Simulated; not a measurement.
# The vacancy V_O (site 1) in HfO2 (P2_1/c) at charge 0, part 2 of 2

Wanted: the geometry of V_O (site 1) at charge 0 in HfO2 (P2_1/c), and the states that it brings. We take a cell of 48 host atoms with 1 O taken out.

Plane-wave PAW DFT, r2SCAN; relaxation and single points of a defect supercell.

So far: Set-up; Relaxation, r2SCAN.

## (3) Single point

Level of this step: plane-wave PAW DFT, r2SCAN; single point of a neutral defect supercell on the structure relaxed with r2SCAN; PAW set soft_1.

The relaxed structure is kept and the sampling changed to a 2×2×2 shifted mesh. This run also reports how far each state near the gap is spread.

The sampling is now a 2×2×2 shifted mesh.

Contents of q0.point/input.yaml:

```yaml
crystal:
  checkpoint: "../q0.relax.run"
  host: checkpoint
basis:
  ecutwfc: 500
  xc_grid: 2
hamiltonian:
  xc: r2scan
  pseudopotentials: { kind: paw, paw: { folder: soft_1 } }
kpoints:
  mp_grid: { grid: [2, 2, 2], shift: [0.5, 0.5, 0.5] }
scf:
  occupations: { method: fermi_dirac, width: 0.01 }
  max_iter: 80
output:
  forces: true
  eigenvalues: true
  charged_corrections:
    epsilon: [[5.04, 0.0, 0.14], [0.0, 5.07, 0.0], [0.14, 0.0, 4.75]]
    static_epsilon: [[20.65, 0.0, 1.35], [0.0, 18.84, 0.0], [1.35, 0.0, 15.26]]
    defect_position: [0.618025, 0.46321, 0.602813]
  eigenstates: { localisation: true }
  populations: true
  band_densities: [{ bands: [v1, v1] }, { bands: [c1, c1] }]
  write_density: true
  write_potential: true
  volumetric_format: npy
checkpoint:
  read: "../q0.relax.run"
  write: "../q0.point.run"
  compress: false
  write_wavefunctions: false
  write_every: 100000
```

On the command line:

```bash
> dft run input.yaml --threads 4 --pin off --max-ram 15073MiB --backend cpu --events-out ev --progress --plain --runs-dir out
```

Numbers of over 12 decimals in the logs are rounded to 6 here.

Output:

```text
[...]
crystal.checkpoint: the structure is that of <dir>, a `relax` run, at its step 6: its result, under r2scan at a charge of 0 e; 47 atoms read, 0 with a starting moment; crystal.structure_sha256 for this input is
[...]
Crystal: 47 atoms, lattice volume = 553.827 Å³
Basis set: ecut = 500 eV, 14069 PW (Γ), exchange–correlation on 144×128×144 points (8 copies of the dense FFT grid, shifted against one another)
Bands: 362, of which v1, the nominal top of the filled ones, is band 301 counted from 1 (300 counted from 0)
Symmetry: 1 space group operations
[...]
k-points: 4 of 8 (time reversal used)
[...]
SCF iter   6: F=-269461.789346 eV  HF=-269461.789346 eV  |F-HF|=5.59e-9  |Δ(HF+E_count)|=   4.52e-8  Δρ=3.05e-6  dr2=5.84e-8  dr2_τ=3.71e-9  ethr=1.66e-11  ⟨swp⟩=8.5  Hψ=10246  notcnv=0
SCF 1 converged in 6 iterations: F = -269461.789346 eV  dr2 = 5.84e-8
[...]
SCF converged after 6 iterations
Free energy (F): -269461.789346 eV
[...]
Internal energy: -269461.789346 eV  (E = F + TS)
E sigma→0 (E₀):  -269461.789346 eV
Fermi energy:    15.981445 eV
[...]
--- Forces (eV/Å), atoms counted from 1 ---
  atom   1  Hf    -0.02247250    -0.01250955     0.02148689
  atom   2  Hf     0.00105848     0.00139988    -0.01809215
  atom   3  Hf    -0.00600916    -0.02308283     0.01995197
  [... 4 atoms left out ...]
  atom   8  Hf     0.00309259     0.01040265     0.02355803
  [... 1 atom left out ...]
  atom  10  Hf     0.04935620     0.00111010    -0.02682449
  [... 4 atoms left out ...]
  atom  15  Hf    -0.00512868     0.01131685    -0.00932136
  [... 1 atom left out ...]
  atom  17  O     -0.00903279    -0.01237952     0.00760361
  [... 2 atoms left out ...]
  atom  20  O     -0.01803137    -0.00613065    -0.03045309
  [... 1 atom left out ...]
  atom  22  O     -0.04635034     0.00671949    -0.00693137
  [... 1 atom left out ...]
  atom  24  O     -0.02740119    -0.01721171    -0.00505496
  [... 7 atoms left out ...]
  atom  32  O      0.00321534     0.02772528     0.02252699
  [... 10 atoms left out ...]
  atom  43  O     -0.01419799    -0.00878036    -0.02134176
  [... 4 atoms left out ...]
  max |Σ_I F_I| component: 1.28e-3 eV/Å
--- Band table (eV) ---
[...]
[... further k-points left out ...]
--- Löwdin populations: 47 sites ---
  site symbol       q [e]
     0     Hf     24.4932
     1     Hf     24.4941
     2     Hf     24.6225
  [... 4 atoms left out ...]
     7     Hf     24.6785
  [... 1 atom left out ...]
     9     Hf     24.7086
  [... 4 atoms left out ...]
    14     Hf     24.6679
  [... 1 atom left out ...]
    16      O      6.7121
  [... 2 atoms left out ...]
    19      O      6.7182
  [... 1 atom left out ...]
    21      O      6.7175
  [... 1 atom left out ...]
    23      O      6.7072
  [... 7 atoms left out ...]
    31      O      6.6768
  [... 10 atoms left out ...]
    42      O      6.6609
  [... 4 atoms left out ...]
  spilling = 0.002824 (of n_electrons = 602.000000)
--- Band densities, each state counted as filled ---
  window                                       electrons  max residual (eV)  cut levels
  bands: [v1, v1]                               2.000000            7.0e-10           0
  bands: [c1, c1]                               2.000000             5.2e-5           0
```

It took 94 s on 4 threads of Arm Neoverse V2, shared host; peak memory 4.7 GiB.

Under r2SCAN at a 2×2×2 shifted mesh the largest force component on this structure is 0.05 eV/Å.

States next to the filling edge at the first k-point, on the run's own zero (eigenstates.tsv). The participation number counts the atoms that a state is spread over, of 47; bands count from 0.

| spin | band | energy (eV) | occupation | participation | largest share on | share |
| --- | --- | --- | --- | --- | --- | --- |
| both | 295 | 11.839 | 2.00 | 29.5 | O37 | 0.06 |
| both | 296 | 12.043 | 2.00 | 18.9 | O45 | 0.10 |
| both | 297 | 12.065 | 2.00 | 17.3 | O42 | 0.10 |
| both | 298 | 12.110 | 2.00 | 17.7 | O44 | 0.11 |
| both | 299 | 12.120 | 2.00 | 18.2 | O41 | 0.09 |
| both | 300 | 14.964 | 2.00 | 8.7 | Hf10 | 0.20 |
| both | 301 | 17.075 | 0.00 | 16.0 | Hf15 | 0.15 |
| both | 302 | 17.290 | 0.00 | 31.6 | Hf15 | 0.07 |
| both | 303 | 17.438 | 0.00 | 29.2 | Hf3 | 0.08 |
| both | 304 | 17.608 | 0.00 | 23.3 | Hf15 | 0.12 |
| both | 305 | 17.720 | 0.00 | 28.1 | Hf16 | 0.09 |

Under r2SCAN at the first k-point of a 2×2×2 shifted mesh, the highest filled state is spread over 9 of 47 atoms, and the lowest empty one, 2.11 eV above it, is spread over 16 of 47 atoms.

Löwdin populations of the atoms near the centre, and their excess over far atoms of the same element, which can also hold differences between inequivalent host sites (the log counts sites from 0):

| atom | distance from the centre (Å) | electrons | excess |
| --- | --- | --- | --- |
| Hf15 | 2.13 | 24.668 | 0.173 |
| Hf10 | 2.14 | 24.709 | 0.214 |
| Hf3 | 2.23 | 24.622 | 0.128 |
| Hf8 | 2.24 | 24.679 | 0.184 |
| O43 | 2.52 | 6.661 | -0.042 |
| O24 | 2.52 | 6.707 | 0.004 |
| O20 | 2.60 | 6.718 | 0.015 |
| O17 | 2.62 | 6.712 | 0.009 |

Smooth density of the highest filled band in the bc plane at fractional x = 0.618, through the centre, with atoms of Hf and O within 0.45 Å of it.

Values in Å⁻³, 13 rows by 16 columns, each cell a mean:
```
0.00 0.00 0.00 0.00 0.00 0.00 0.00 0.00 0.00 0.00 0.00 0.00 0.00 0.00 0.00 0.00
0.00 0.00 0.00 0.00 0.00 0.00 0.00 0.00 0.00 0.00 0.00 0.00 0.00 0.01 0.01 0.00
0.00 0.00 0.00 0.00 0.00 0.00 0.01 0.02 0.02 0.02 0.00 0.01 0.02 0.02 0.01 0.00
0.00 0.00 0.02 0.04 0.01 0.01 0.06 0.09 0.10 0.07 0.01 0.02 0.01 0.00 0.00 0.00
0.00 0.01 0.05 0.05 0.01 0.07 0.14 0.16 0.15 0.09 0.02 0.00 0.00 0.00 0.00 0.00
0.00 0.00 0.00 0.01 0.02 0.09 0.12 0.14 0.12 0.06 0.01 0.00 0.00 0.00 0.00 0.00
0.00 0.00 0.00 0.00 0.02 0.04 0.06 0.08 0.05 0.01 0.00 0.00 0.00 0.00 0.00 0.00
0.00 0.00 0.00 0.00 0.00 0.01 0.01 0.01 0.02 0.01 0.00 0.00 0.00 0.00 0.00 0.00
0.00 0.00 0.00 0.00 0.00 0.00 0.00 0.01 0.03 0.01 0.00 0.00 0.00 0.00 0.00 0.00
0.00 0.00 0.00 0.00 0.00 0.00 0.00 0.00 0.01 0.00 0.00 0.00 0.00 0.00 0.00 0.00
0.00 0.00 0.00 0.00 0.00 0.00 0.00 0.00 0.00 0.00 0.00 0.00 0.00 0.00 0.00 0.00
0.00 0.00 0.00 0.00 0.00 0.00 0.00 0.00 0.00 0.00 0.00 0.00 0.00 0.00 0.00 0.00
0.00 0.00 0.00 0.00 0.00 0.00 0.00 0.00 0.00 0.00 0.00 0.00 0.00 0.00 0.00 0.00
```
Columns run along b (8.5 Å), rows up along c (9.5 Å). Atoms in or near the plane, at fractional coordinates: Hf at (0.49, 0.37), Hf at (0.99, 0.87), Hf at (0.24, 0.66), Hf at (0.74, 0.16), O at (0.29, 0.91), O at (0.79, 0.41), O at (0.96, 0.10), O at (0.29, 0.30), O at (0.79, 0.80).

Smooth density of the lowest empty band in the bc plane at fractional x = 0.618, through the centre, with atoms of Hf and O within 0.45 Å of it.

Values in Å⁻³, 13 rows by 16 columns, each cell a mean:
```
0.01 0.01 0.00 0.00 0.00 0.00 0.00 0.00 0.00 0.00 0.00 0.00 0.00 0.00 0.01 0.01
0.01 0.00 0.00 0.00 0.01 0.00 0.00 0.01 0.01 0.01 0.00 0.00 0.00 0.00 0.01 0.01
0.01 0.00 0.00 0.01 0.00 0.02 0.04 0.04 0.04 0.04 0.01 0.00 0.01 0.01 0.01 0.01
0.00 0.00 0.01 0.03 0.03 0.10 0.08 0.05 0.05 0.03 0.00 0.00 0.00 0.01 0.00 0.00
0.00 0.01 0.07 0.06 0.03 0.03 0.01 0.01 0.01 0.00 0.00 0.00 0.00 0.00 0.00 0.00
0.00 0.03 0.07 0.02 0.03 0.02 0.01 0.01 0.01 0.01 0.00 0.00 0.00 0.00 0.00 0.00
0.00 0.00 0.00 0.00 0.01 0.01 0.02 0.03 0.02 0.01 0.00 0.00 0.00 0.00 0.00 0.00
0.00 0.00 0.00 0.00 0.00 0.01 0.01 0.02 0.02 0.01 0.00 0.00 0.00 0.00 0.00 0.00
0.00 0.00 0.00 0.00 0.00 0.00 0.00 0.01 0.03 0.02 0.00 0.00 0.00 0.00 0.00 0.00
0.00 0.00 0.00 0.00 0.00 0.00 0.00 0.01 0.01 0.00 0.00 0.00 0.00 0.01 0.01 0.00
0.00 0.00 0.00 0.00 0.00 0.00 0.00 0.00 0.00 0.00 0.00 0.00 0.01 0.01 0.00 0.00
0.00 0.00 0.00 0.00 0.00 0.00 0.00 0.00 0.00 0.00 0.02 0.01 0.00 0.00 0.00 0.01
0.00 0.00 0.00 0.00 0.00 0.00 0.00 0.00 0.00 0.01 0.01 0.00 0.00 0.00 0.00 0.01
```
Columns run along b (8.5 Å), rows up along c (9.5 Å). Atoms in or near the plane, at fractional coordinates: Hf at (0.49, 0.37), Hf at (0.99, 0.87), Hf at (0.24, 0.66), Hf at (0.74, 0.16), O at (0.29, 0.91), O at (0.79, 0.41), O at (0.96, 0.10), O at (0.29, 0.30), O at (0.79, 0.80).

Electrostatic potential energy in the bc plane at fractional x = 0.618, through the centre, with atoms of Hf and O within 0.45 Å of it. With pseudopotentials it is smooth inside the atoms' cores, unlike the true potential.

Values in eV, 13 rows by 16 columns, each cell a mean:
```
-15 -14   4  10  -4  -2  16  18  19  17  17  18  18  17  11  -5
-14 -14   7  -6 -19  -3  17  18  19  18  18  18  15  12  -1 -18
 -5   7  14   9   4   9  14  17  17  16  15   3 -15  -4   4  -8
 14  14   6 -11 -15 -11   9  16  17  15  14   1  -4  13  16  14
 16  11 -11 -13 -13  -8  13  18  18  17  17  18  19  19  19  18
 17  11  -3 -10  -3  11  18  18  17  15  15  17  18  18  18  18
 18  16  14  14  16  17  16   8  -2  -3   8  15  13  12  17  18
 19  18  18  18  18  16   5 -15 -15 -17   4   0 -19 -10  16  18
 18  17  17  13   0   2  -1 -16 -15  -4  11   0  -8   8  16  17
 16  14  14  -5 -18   2  11   6   9  13  12   3  -5   0  10  15
  3  14  16  15  15  18  18  17  15  13  -5 -14 -13 -13   8   3
-11  14  16  18  19  19  19  18  17  10 -12 -16 -14   2  -6 -21
  7   9  12  16  18  18  18  18  17  14   7   5  10  15   7  -1
```
Columns run along b (8.5 Å; values clipped at the 3rd and 97th percentile), rows up along c (9.5 Å). Atoms in or near the plane, at fractional coordinates: Hf at (0.49, 0.37), Hf at (0.99, 0.87), Hf at (0.24, 0.66), Hf at (0.74, 0.16), O at (0.29, 0.91), O at (0.79, 0.41), O at (0.96, 0.10), O at (0.29, 0.30), O at (0.79, 0.80).

## (4) Outcome

- charge: 0
- total moment: none, the run has no spin polarisation
- energy gained in the first finished relaxation of this state as set up: 1.03 eV, from the randomly displaced start
- largest displacement from the ideal sites: 0.06 Å
- atoms nearest to the centre: Hf 2.13, Hf 2.14, Hf 2.23, Hf 2.24, O 2.52, O 2.52 Å
- highest filled state at the first k-point: spread over 9 of 47 atoms
- lowest empty state at the first k-point: 2.11 eV above it, spread over 16 of 47 atoms

What this shows: At charge 0 the cell relaxes by 1.03 eV from its start (a figure that depends in part on that start) in its first finished relaxation; after the last one (r2SCAN) atoms stand up to 0.06 Å from the ideal sites; at the first k-point the highest filled state is spread over 9 of 47 atoms and the lowest empty one lies 2.11 eV above it. place-levels (r2SCAN) holds charge 0 at 0 μB, and puts (+1/0) at 2.95 eV and (0/−1) at 4.46 eV above the valence top, with a gap of 4.60 eV. The energy fell by 1.027 eV from the randomly displaced start; against the sites as typed, O24 ends farthest off, by 0.06 Å, once the mean shift is taken out. Limits: the images are only 8.5 Å apart; r2SCAN makes the gap too small and tends to spread out bound carriers; spin–orbit coupling, which can matter with heavy atoms, is left out.

[Logs are printed without paths, hosts, clocks, repeated set-up lines and the standing remarks that a program may print on its own settings, such as how far it seeks lower states.]

[Hosts, paths, dates, database ids (printed as entryN), source tags and the programs' standing remarks are cut or masked in the printed files.]

[A defect's name tells the site on which it was built; relaxed atoms can leave that site.]

[For some hosts the program warned that the k-mesh of the response run may be too coarse for force constants and the static dielectric constant; such warnings are not shown here.]
